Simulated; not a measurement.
# Angle-resolved view of monolayer VBrO

Aim: the bands that angle-resolved photoemission would see on monolayer VBrO, and the vacuum level.

Calculated with an electronic-structure code; DFT, PBEsol+U, plane-wave PAW, default files, scalar-relativistic, in the first sound run; inputs show where later runs differ.

Report form: the programs' logs are mostly left out.

## 1. The structure

Symmetry: Pmmn, No. 59, orthorhombic system. Conventional cell: a = 3.380 Å, b = 3.775 Å, c = 8.425 Å, α = 90.00°, β = 90.00°, γ = 90.00°. Nearest to Br lie 2 V at 2.53 Å. Nearest to V lie 4 O at 1.97 to 2.07 Å and 2 Br at 2.53 Å. Nearest to O lie 4 V at 1.97 to 2.07 Å. Farther neighbours and most contacts between anions are not listed.

## 2. The crystal that the slab is cut from

The crystal itself, as given and without relaxation, is the reference for what the surface changes.

Input file input.yaml:

```yaml
crystal:
  lattice:
    - [3.38, 0.0, 0.0]
    - [0.0, 3.775, 0.0]
    - [0.0, 0.0, 8.425]
  atoms:
    - { symbol: Br, position: [0.5, 0.0, 0.672] }
    - { symbol: Br, position: [0.0, 0.5, 0.328] }
    - { symbol: V, position: [0.0, 0.0, 0.896], spin: 2.0 }
    - { symbol: V, position: [0.5, 0.5, 0.104], spin: 2.0 }
    - { symbol: O, position: [0.5, 0.0, 0.037] }
    - { symbol: O, position: [0.0, 0.5, 0.963] }
magnetization:
  spin_polarized: true
kpoints:
  mp_grid: { grid: [8, 6, 4] }
scf:
  occupations: { method: fermi_dirac, width: 0.02 }
  n_extra_bands: 4
hamiltonian:
  xc: pbesol
  pseudopotentials: { kind: paw }
  hubbard: [{ species: V, l: d, u_eff: 3.25 }]
output:
  forces: true
  stress: true
```

On the command line:

```
dft run input.yaml --threads 4 --pin off --max-ram 12288MiB --backend cpu --events-out ev --progress --plain --runs-dir out
```

Run time: 2 min. Hardware: 4 threads of AMD EPYC 7R13 (Zen 3), shared host; peak memory 1.5 GiB; 7.8 min of CPU time.

Numbers from this step:

```yaml
free_energy: -12365.7223 eV
fermi_energy: 7.133 eV
gap_by_band_count: 1.371 eV
magnetization: 4.000 μB
absolute_magnetization: 4.228 μB
site_moments: -0.02408, -0.02408, 1.540, 1.540, -0.01501, -0.01501 μB
symmetry_operations: 8
pressure: 1.606 GPa
```

This run is spin-polarised, with a net moment of 4.00 μB a cell.

## 3. Relaxing the atoms

System of this step: VBrO. The cell holds 6 atoms: 2 Br, 2 V and 2 O. Its edges and angles: a = 3.380 Å, b = 3.775 Å, c = 20.527 Å, α = 90.0°, β = 90.0°, γ = 90.0°. It derives from VBrO. How the cell was made: sheets cut from a layered crystal; 1 sheet. Regions: L1, 1 atom (1 Br); L2, 1 atom (1 V); L3, 1 atom (1 O); in, 2 atoms (1 O and 1 V); rest, 1 atom (1 Br). Vacuum lies along c.

Levels and vacuum steps follow bond lengths, so the atoms are relaxed first. A dispersion term is on.

Input file input.yaml:

```yaml
crystal:
  lattice:
    - [3.38, 0.0, 0.0]
    - [0.0, 3.775, 0.0]
    - [0.0, 0.0, 20.5268]
  atoms:
    - { symbol: Br, position: [0.0, 0.5, 0.634624004] }
    - { symbol: V, position: [0.5, 0.5, 0.54268566], spin: 2.0 }
    - { symbol: O, position: [0.5, 0.0, 0.515186244] }
    - { symbol: O, position: [0.0, 0.5, 0.484813756] }
    - { symbol: V, position: [0.0, 0.0, 0.45731434], spin: 2.0 }
    - { symbol: Br, position: [0.5, 0.0, 0.365375996] }
magnetization:
  spin_polarized: true
kpoints:
  mp_grid: { grid: [6, 6, 1] }
scf:
  occupations: { method: fermi_dirac, width: 0.02 }
  n_extra_bands: 8
hamiltonian:
  xc: pbesol
  pseudopotentials: { kind: paw }
  dispersion: d3bj
  hubbard: [{ species: V, l: d, u_eff: 3.25 }]
output:
  forces: true
  write_potential: true
  volumetric_format: []
relax:
  f_tol: 0.03
  max_steps: 45
```

It took 2 min on 4 threads; peak memory 1.3 GiB; 7.3 min of CPU time.

The steps of the relaxation:

```
step  energy less that of the first step (eV)  largest force component (eV/Å)
   1                                   0.0000                          0.6183
   2                                  -0.0178                          0.1445
   3                                  -0.0209                          0.0247
   4                                  -0.0209                          0.0247
   4                                  -0.0209                          0.0247
```

The atoms that moved most (Å):

| atom | dx | dy | dz | length |
| --- | --- | --- | --- | --- |
| V2 | 0.000 | 0.000 | 0.028 | 0.028 |
| V5 | 0.000 | 0.000 | -0.028 | 0.028 |
| O3 | 0.000 | 0.000 | 0.017 | 0.017 |
| O4 | 0.000 | 0.000 | -0.017 | 0.017 |

Final coordinates:

```xyz
6
Lattice="3.3800 0.0000 0.0000 0.0000 3.7750 0.0000 0.0000 0.0000 20.5268" Properties=species:S:1:pos:R:3
Br    0.0000    1.8875   13.0276
V     1.6900    1.8875   11.1678
O     1.6900    0.0000   10.5926
O     0.0000    1.8875    9.9342
V     0.0000    0.0000    9.3590
Br    1.6900    0.0000    7.4992
```

A gap read on the k-mesh alone can miss the band edges.

Numbers from this step:

* free energy: -12366.8040 eV
* Fermi energy: -0.3476 eV
* absolute magnetization: 4.243 μB
* site moments: -0.02308, 1.543, -0.01940, -0.01940, 1.543, -0.02308 μB
* gap on the k-mesh: 1.431 eV
* ionisation potential, upper face: 6.268 eV
* upper vacuum level less the lowest empty level (Kohn–Sham affinity): 4.836 eV
* ionisation potential, lower face: 6.268 eV

The relaxation ends 3.5 meV an atom lower, with a largest force component of 0.025 eV/Å.

## 4. Bands by layer

The main run: bands along the zone's path, the projected DOS and the planar potential.

Input file input.yaml:

```yaml
crystal:
  lattice:
    - [3.38, 0.0, 0.0]
    - [0.0, 3.775, 0.0]
    - [0.0, 0.0, 20.5268]
  atoms:
    - { symbol: Br, position: [0.0, 0.5, 0.6346610766] }
    - { symbol: V, position: [0.5, 0.5, 0.54406118], spin: 2.0 }
    - { symbol: O, position: [0.5, 0.0, 0.516038031] }
    - { symbol: O, position: [0.0, 0.5, 0.483961969] }
    - { symbol: V, position: [0.0, 0.0, 0.45593882], spin: 2.0 }
    - { symbol: Br, position: [0.5, 0.0, 0.3653389234] }
magnetization:
  spin_polarized: true
kpoints:
  mp_grid: { grid: [8, 8, 1] }
scf:
  occupations: { method: fermi_dirac, width: 0.02 }
  n_extra_bands: 8
hamiltonian:
  xc: pbesol
  pseudopotentials: { kind: paw }
  hubbard: [{ species: V, l: d, u_eff: 3.25 }]
output:
  forces: true
  write_potential: true
  volumetric_format: []
  efg: { contact_densities: true }
  dos:
    projected: true
    de: 0.05
    e_range: [-30, 12]
    method: { smearing: { sigma: 0.12, scheme: gaussian } }
  eigenstates:
    kpoints:
      - [0.5, 0.0, 0.0]
      - [0.45833333, 0.0, 0.0]
      - [0.41666667, 0.0, 0.0]
      - [0.375, 0.0, 0.0]
      - [0.33333333, 0.0, 0.0]
      - [0.29166667, 0.0, 0.0]
      # [... 40 more points ...]
      - [0.5, 0.08333333, 0.0]
      - [0.5, 0.04166667, 0.0]
    e_range: [-8.0, 6.0]
    unfold:
      supercell_matrix: [[1, 0, 0], [0, 1, 0], [0, 0, 1]]
      layers:
        axis: 3
        edges: [0.170472, 0.434147, 0.565853, 0.568808, 0.829528]
```

Elapsed: 2.7 min, on 4 threads; peak memory 1.6 GiB; 10 min of CPU time.

Numbers from this step:

| Item | Value |
| --- | --- |
| free energy | -12365.7341 eV |
| Fermi energy | -0.3580 eV |
| magnetization | 4 μB |
| site moments | -0.02297, 1.543, -0.01936, -0.01936, 1.543, -0.02297 μB |
| gap on the k-mesh | 1.430 eV |
| zero of energy | valence-band maximum |
| share of occupied states in no projected shell | 0.0061 of the occupied states in the window |
| upper vacuum level less the lowest empty level (Kohn–Sham affinity) | 4.838 eV |

A(k,E), total, spin up over k along the path and E. Zero: valence-band maximum.

Ten even steps from '_' (0.14 eV⁻¹) to '@' (5.69 eV⁻¹), each cell a mean:
```
**++====++****++==----::::::....--==========----======++++**
==++**####++======::....________..........__________....::==
------::::........----------------::::..____________..::====
____________________..::::::::::::----==------------==--..__
______________________________________....::::::::::..______
____________________________________________________________
--::........______________..............::::::::........::--
==++**++--::::::::::--==========++++++==============++++==--
====--++**++========++++====----++++++======--====++++++====
::::::::--++##@@%%**====++**##**::......::::----::::::::::::
====++++++++######@@%%**++======--............::--==========
::--==++++******++++++**++++==++##**++********++++==----::::
**==--::==######**++++++==--::::==##**++++++++++++##%%%%##**
++==----**++----------::::========--==::..::::--++--::::====
..::--++==....__..::--::............::******##==::....__....
..::**++....________..----......::--==++####****++--::......
****==--==--::::::::::--==**======----==----====******++****
**++--::::::::::------==++##%%##++==--..________..::--==++**
==------::::::::::::::::..::==++++::..______________..--====
__....::::::--::::........::......--::____________..----..__
____________..............__________::--::......::--::______
______________________________________..----==--::__________
```
Columns: k along the path (Å⁻¹) from 0 to 3.52 (not evenly spaced); rows upwards: E (eV) from -7.00 to 3.21.

A(k,E), total, spin dn over k along the path and E. Zero: valence-band maximum.

Ten even steps from '0' (0.09 eV⁻¹) to '9' (5.90 eV⁻¹), each cell a mean:
```
111111222345556655432111123432
000000000001111111223344332100
000000000000000000000000000000
000000000000000000000000000000
000000000000000000000000000000
000000000000000000000000000000
000000000000000000000000000000
110000000000000000000000000001
443321233222223200000000000234
111235776543333331000000013311
001225433443333355321222442100
234456544444333336678777544332
743365455544432235743333566777
234742211243333332255455311112
135311000113332234569996322111
654332222223555654543345765556
654333333445555443210001134566
444433333211113442100000013444
001122222211121123321001233100
000000000111100000123333310000
000000000000000000000111000000
000000000000000000000000000000
```
Columns: k along the path (Å⁻¹) from 0 to 3.52 (not evenly spaced); rows upwards: E (eV) from -7.00 to 3.21.

A(k,E), top over k along the path and E. Zero: valence-band maximum.

Values in eV⁻¹, 12 rows by 16 columns, each cell a mean:
```
0.38 0.42 0.48 0.48 0.42 0.36 0.38 0.39 0.40 0.44 0.44 0.42 0.40 0.41 0.42 0.38
0.22 0.20 0.16 0.13 0.15 0.23 0.23 0.24 0.24 0.24 0.20 0.16 0.15 0.16 0.21 0.23
0.10 0.09 0.08 0.08 0.08 0.09 0.10 0.09 0.09 0.09 0.14 0.19 0.20 0.18 0.12 0.10
0.62 0.36 0.24 0.20 0.17 0.17 0.18 0.21 0.19 0.14 0.15 0.17 0.17 0.17 0.31 0.61
1.23 1.39 1.18 1.06 1.20 1.08 1.04 1.00 0.81 0.51 0.38 0.31 0.33 0.51 0.95 1.21
0.57 0.80 1.45 2.59 2.68 2.24 1.61 1.56 1.61 0.97 0.57 0.64 0.81 1.33 1.09 0.58
1.34 1.24 1.88 1.60 1.39 1.91 2.15 1.52 1.69 2.98 2.80 2.64 2.46 1.85 1.52 1.41
0.74 1.18 1.17 0.57 0.59 0.59 0.89 1.46 1.43 1.19 1.57 1.08 0.93 0.73 0.62 0.66
1.23 1.24 0.38 0.23 0.21 0.26 0.38 0.42 0.45 0.53 0.93 1.48 1.54 1.52 1.35 1.16
0.71 0.31 0.24 0.24 0.23 0.24 0.27 0.35 0.36 0.30 0.20 0.23 0.28 0.38 0.60 0.78
0.15 0.11 0.11 0.12 0.12 0.12 0.12 0.12 0.12 0.11 0.10 0.11 0.12 0.14 0.17 0.17
0.04 0.03 0.03 0.04 0.05 0.05 0.04 0.03 0.03 0.04 0.07 0.09 0.10 0.09 0.05 0.04
```
Columns: k along the path (Å⁻¹) from 0 to 3.52 (not evenly spaced); rows upwards: E (eV) from -7.00 to 3.21.

A(k,E), middle over k along the path and E. Zero: valence-band maximum.

Ten even steps from '_' (0.16 eV⁻¹) to '@' (6.30 eV⁻¹), each cell a mean:
```
++++======++**++++==++++++++++++******++====----====++******
--====++++==------::..............::::--------------::::::--
::::::........__..::::::::::::::::::..................::--::
____________________..............::::--::::::::::::::::..__
________________________________________............________
____________________________________________________________
________..__________________________..............__________
..::::::..............::::----------==------::------::::....
--::::::::::..::::::------::::::----------::::::------------
..........::--------::::::------..____......................
----------====----====----::::::::....________....::::::::--
::--------==++**++--::::::::..::::::::::::::::::::------::::
**==::::--++******++--::....____..::::..::::::::==**######**
======++++==--::----==--::..........::::----==++++::::::--==
..--==----........::--==--::::::--==++**%%@@@@**::..........
==--==++--::::::::::--++##++++++++**##****++++++++==::::--==
**##++++++++++====++****##@@####**======::::..::==++********
####**++==++++++++======++##@@@@##++--..________..::++######
==----==============--------==++**++==::..____..::------====
__....::::::::::::::::::::::......----------------::--::..__
______________............__________::--::::::::::--..______
______________________________________..::------::__________
```
Columns: k along the path (Å⁻¹) from 0 to 3.52 (not evenly spaced); rows upwards: E (eV) from -7.00 to 3.21.

Peaks of A(k,E) at the labelled points: for each region the eleven nearest the zero at most, each over 6 % of that point's highest, and the highest may be left out; weight and spread sum the levels within three half widths or 0.3 eV, so near peaks share levels. Peaks of the spectral function, the first 40 of 93 rows:

| point | weight on | E (eV) | A (1/eV) | weight near the peak | rms spread of levels (eV) |
| --- | --- | --- | --- | --- | --- |
| X | total | -4.49 | 7.424 | 10 | 0.285 |
| X | total | -4.25 | 7.601 | 10 | 0.285 |
| X | total | -2.67 | 9.948 | 8 | 0.142 |
| X | total | -1.67 | 4.127 | 2 | 0 |
| X | total | -0.69 | 6.961 | 4 | 0.01 |
| X | total | -0.01 | 3.922 | 2 | 0 |
| X | total | 2.27 | 3.911 | 2 | 0 |
| X | total | 2.93 | 4.884 | 6 | 0.231 |
| X | top | -5.27 | 0.418 | 0.265 | 0.247 |
| X | top | -4.31 | 2.057 | 1.768 | 0.158 |
| X | top | -2.63 | 2.341 | 1.842 | 0.119 |
| X | top | -1.67 | 0.748 | 0.317 | 0 |
| X | top | -0.67 | 1.994 | 1.159 | 0.008 |
| X | top | -0.01 | 1.313 | 0.709 | 0 |
| X | top | 2.27 | 0.421 | 0.214 | 0 |
| X | middle | -4.81 | 6.838 | 6.11 | 0.286 |
| X | middle | -4.11 | 4.246 | 2.654 | 0.146 |
| X | middle | -2.71 | 5.312 | 4.232 | 0.13 |
| X | middle | -1.67 | 2.577 | 1.339 | 0 |
| X | middle | -0.69 | 2.885 | 1.626 | 0.004 |
| X | middle | -0.01 | 1.275 | 0.575 | 0 |
| X | middle | 2.27 | 2.936 | 1.498 | 0 |
| X | middle | 2.93 | 3.93 | 4.626 | 0.235 |
| Γ | total | -6.03 | 2.262 | 2 | 0.224 |
| Γ | total | -5.39 | 3.337 | 4 | 0.284 |
| Γ | total | -4.93 | 4.49 | 5 | 0.306 |
| Γ | total | -4.59 | 4.351 | 5 | 0.309 |
| Γ | total | -4.17 | 2.776 | 3 | 0.211 |
| Γ | total | -2.41 | 7.697 | 9 | 0.275 |
| Γ | total | -1.25 | 11.98 | 10 | 0.214 |
| Γ | total | 2.87 | 4.854 | 6 | 0.332 |
| Γ | top | -4.97 | 0.306 | 0.242 | 0.237 |
| Γ | top | -2.69 | 1.775 | 1.374 | 0.158 |
| Γ | top | -2.03 | 1.219 | 0.979 | 0.28 |
| Γ | top | -1.27 | 4.499 | 3.677 | 0.183 |
| Γ | top | 2.85 | 0.495 | 0.614 | 0.345 |
| Γ | middle | -6.03 | 1.867 | 1.779 | 0.223 |
| Γ | middle | -5.41 | 3.099 | 3.651 | 0.287 |
| Γ | middle | -4.93 | 3.847 | 4.471 | 0.312 |
| Γ | middle | -4.59 | 3.817 | 4.303 | 0.301 |

The DOS has structure finer than the step of the table below, so its rows give means over 1 eV, whole bins alone (the curve runs from -20.6 to 2.93 eV). Peaks (eV: height): total -17.7: 5.95, -14.2: 6.43, -4.2: 6.21, -2.3: 9.73; Br 4p -2.3: 6.07, -0.9: 2.25; O 2p -5.6: 3.00, -4.5: 3.49, -2.6: 2.09, -0.3: 0.774; V 3d -1.7: 1.65, -0.9: 3.03, -0.3: 2.27, 1.8: 2.06; V 4s -18.5: 0.331, -14.3: 0.450, -5.6: 0.155, -4.1: 0.127.

* holds the states left over by the projection beside any projected weight of its own. DOS against E, zero at the valence-band maximum; means over each step; 7 of 8 lines; values in states/eV/cell:

| E (eV) | total | Br 4p | O 2p | V 3d | V 4s | V 4p* | Br 4s |
| --- | --- | --- | --- | --- | --- | --- | --- |
| -20 | 0 | 0 | 0 | 0 | 0 | 0 | 0 |
| -19 | 0.386 | 5.0e-4 | 0.00128 | 0.00713 | 0.0886 | 0.00352 | 3.6e-5 |
| -18 | 3.22 | 0.00311 | 0.0124 | 0.176 | 0.205 | 0.0360 | 0.00104 |
| -17 | 0.391 | 1.7e-4 | 8.1e-4 | 0.0348 | 0.00166 | 0.00243 | 4.6e-5 |
| -16 | 0 | 0 | 0 | 0 | 0 | 0 | 0 |
| -15 | 0.0810 | 2.3e-4 | 2.0e-4 | 9.0e-4 | 0.00831 | 1.6e-4 | 0.0705 |
| -14 | 3.92 | 0.0216 | 0.00578 | 0.0903 | 0.180 | 0.00634 | 3.59 |
| -13 | 0.00157 | 0 | 0 | 5.0e-5 | 3.6e-6 | 2.2e-6 | 0.00151 |
| -12 | 0 | 0 | 0 | 0 | 0 | 0 | 0 |
| -11 | 0 | 0 | 0 | 0 | 0 | 0 | 0 |
| -10 | 0 | 0 | 0 | 0 | 0 | 0 | 0 |
| -9 | 0 | 0 | 0 | 0 | 0 | 0 | 0 |
| -8 | 0 | 0 | 0 | 0 | 0 | 0 | 0 |
| -7 | 0.197 | 0.00488 | 0.124 | 0.0520 | 0.0132 | 0.00181 | 2.5e-4 |
| -6 | 2.01 | 0.0680 | 1.37 | 0.436 | 0.0935 | 0.0270 | 0.00953 |
| -5 | 3.43 | 0.241 | 2.30 | 0.721 | 0.0783 | 0.0524 | 0.0144 |
| -4 | 5.12 | 1.38 | 2.57 | 0.963 | 0.102 | 0.0634 | 0.0226 |
| -3 | 4.76 | 2.27 | 1.63 | 0.677 | 0.0738 | 0.0548 | 0.0301 |
| -2 | 7.06 | 4.49 | 1.30 | 1.11 | 0.0476 | 0.0677 | 0.0353 |
| -1 | 3.64 | 1.79 | 0.318 | 1.48 | 0.0118 | 0.0297 | 0.00358 |
| 0 | 1.78 | 0.472 | 0.348 | 0.927 | 0.0117 | 0.0150 | 0.00154 |
| 1 | 0.214 | 0.00411 | 0.00646 | 0.198 | 4.5e-4 | 0.00318 | 1.4e-4 |
| 2 | 1.69 | 0.0853 | 0.0837 | 1.46 | 0.0106 | 0.0257 | 5.7e-4 |

Sums over each group's atoms; a table of it gives point samples, which can step over narrow peaks. The DOS of the group by E, zero at the valence-band maximum; 7 of 12 lines; values in states/eV:

| E (eV) | layer 1: Br 4p | other layers: Br 4p | layer 3: O 2p | inner group: O 2p | layer 2: V 3d | inner group: V 3d | layer 2: V 4s |
| --- | --- | --- | --- | --- | --- | --- | --- |
| -20 | 0 | 0 | 0 | 0 | 0 | 0 | 0 |
| -19 | 4.7e-5 | 4.7e-5 | 8.3e-5 | 8.3e-5 | 5.1e-4 | 5.1e-4 | 0.00877 |
| -18 | 0.00155 | 0.00155 | 0.00681 | 0.00681 | 0.0642 | 0.0642 | 0.114 |
| -17 | 0 | 0 | 0 | 0 | 3.1e-5 | 3.1e-5 | 6.7e-7 |
| -16 | 0 | 0 | 0 | 0 | 0 | 0 | 0 |
| -15 | 0 | 0 | 0 | 0 | 0 | 0 | 0 |
| -14 | 0.0185 | 0.0185 | 0.00429 | 0.00429 | 0.0791 | 0.0791 | 0.0974 |
| -13 | 0 | 0 | 0 | 0 | 0 | 0 | 0 |
| -12 | 0 | 0 | 0 | 0 | 0 | 0 | 0 |
| -11 | 0 | 0 | 0 | 0 | 0 | 0 | 0 |
| -10 | 0 | 0 | 0 | 0 | 0 | 0 | 0 |
| -9 | 0 | 0 | 0 | 0 | 0 | 0 | 0 |
| -8 | 0 | 0 | 0 | 0 | 0 | 0 | 0 |
| -7 | 6.1e-4 | 6.1e-4 | 0.0144 | 0.0144 | 0.00616 | 0.00616 | 0.00172 |
| -6 | 0.0366 | 0.0366 | 0.587 | 0.587 | 0.205 | 0.205 | 0.0489 |
| -5 | 0.0909 | 0.0909 | 1.16 | 1.16 | 0.339 | 0.339 | 0.0433 |
| -4 | 0.844 | 0.844 | 1.31 | 1.31 | 0.505 | 0.505 | 0.0588 |
| -3 | 0.906 | 0.906 | 0.758 | 0.758 | 0.293 | 0.293 | 0.0309 |
| -2 | 2.34 | 2.34 | 0.652 | 0.652 | 0.404 | 0.404 | 0.0140 |
| -1 | 0.986 | 0.986 | 0.132 | 0.132 | 0.841 | 0.841 | 0.00576 |
| 0 | 0.222 | 0.222 | 0.167 | 0.167 | 0.400 | 0.400 | 0.00546 |
| 1 | 0 | 0 | 9.5e-6 | 9.5e-6 | 2.4e-4 | 2.4e-4 | 0 |
| 2 | 0.0515 | 0.0515 | 0.0500 | 0.0500 | 0.832 | 0.832 | 0.00862 |

[end of part 1 of 3]

[Logs are printed without paths, hosts, clocks, repeated set-up lines and the standing remarks that a program may print on its own settings, such as how far it seeks lower states.]

[Hosts, paths, dates, database ids (printed as entryN), source tags and the programs' standing remarks are cut or masked in the printed files.]

[Maps of the electrostatic potential energy from the program leave out the sawtooth potential of an applied field or a dipole correction, so their vacuum need not be flat; work functions include it.]
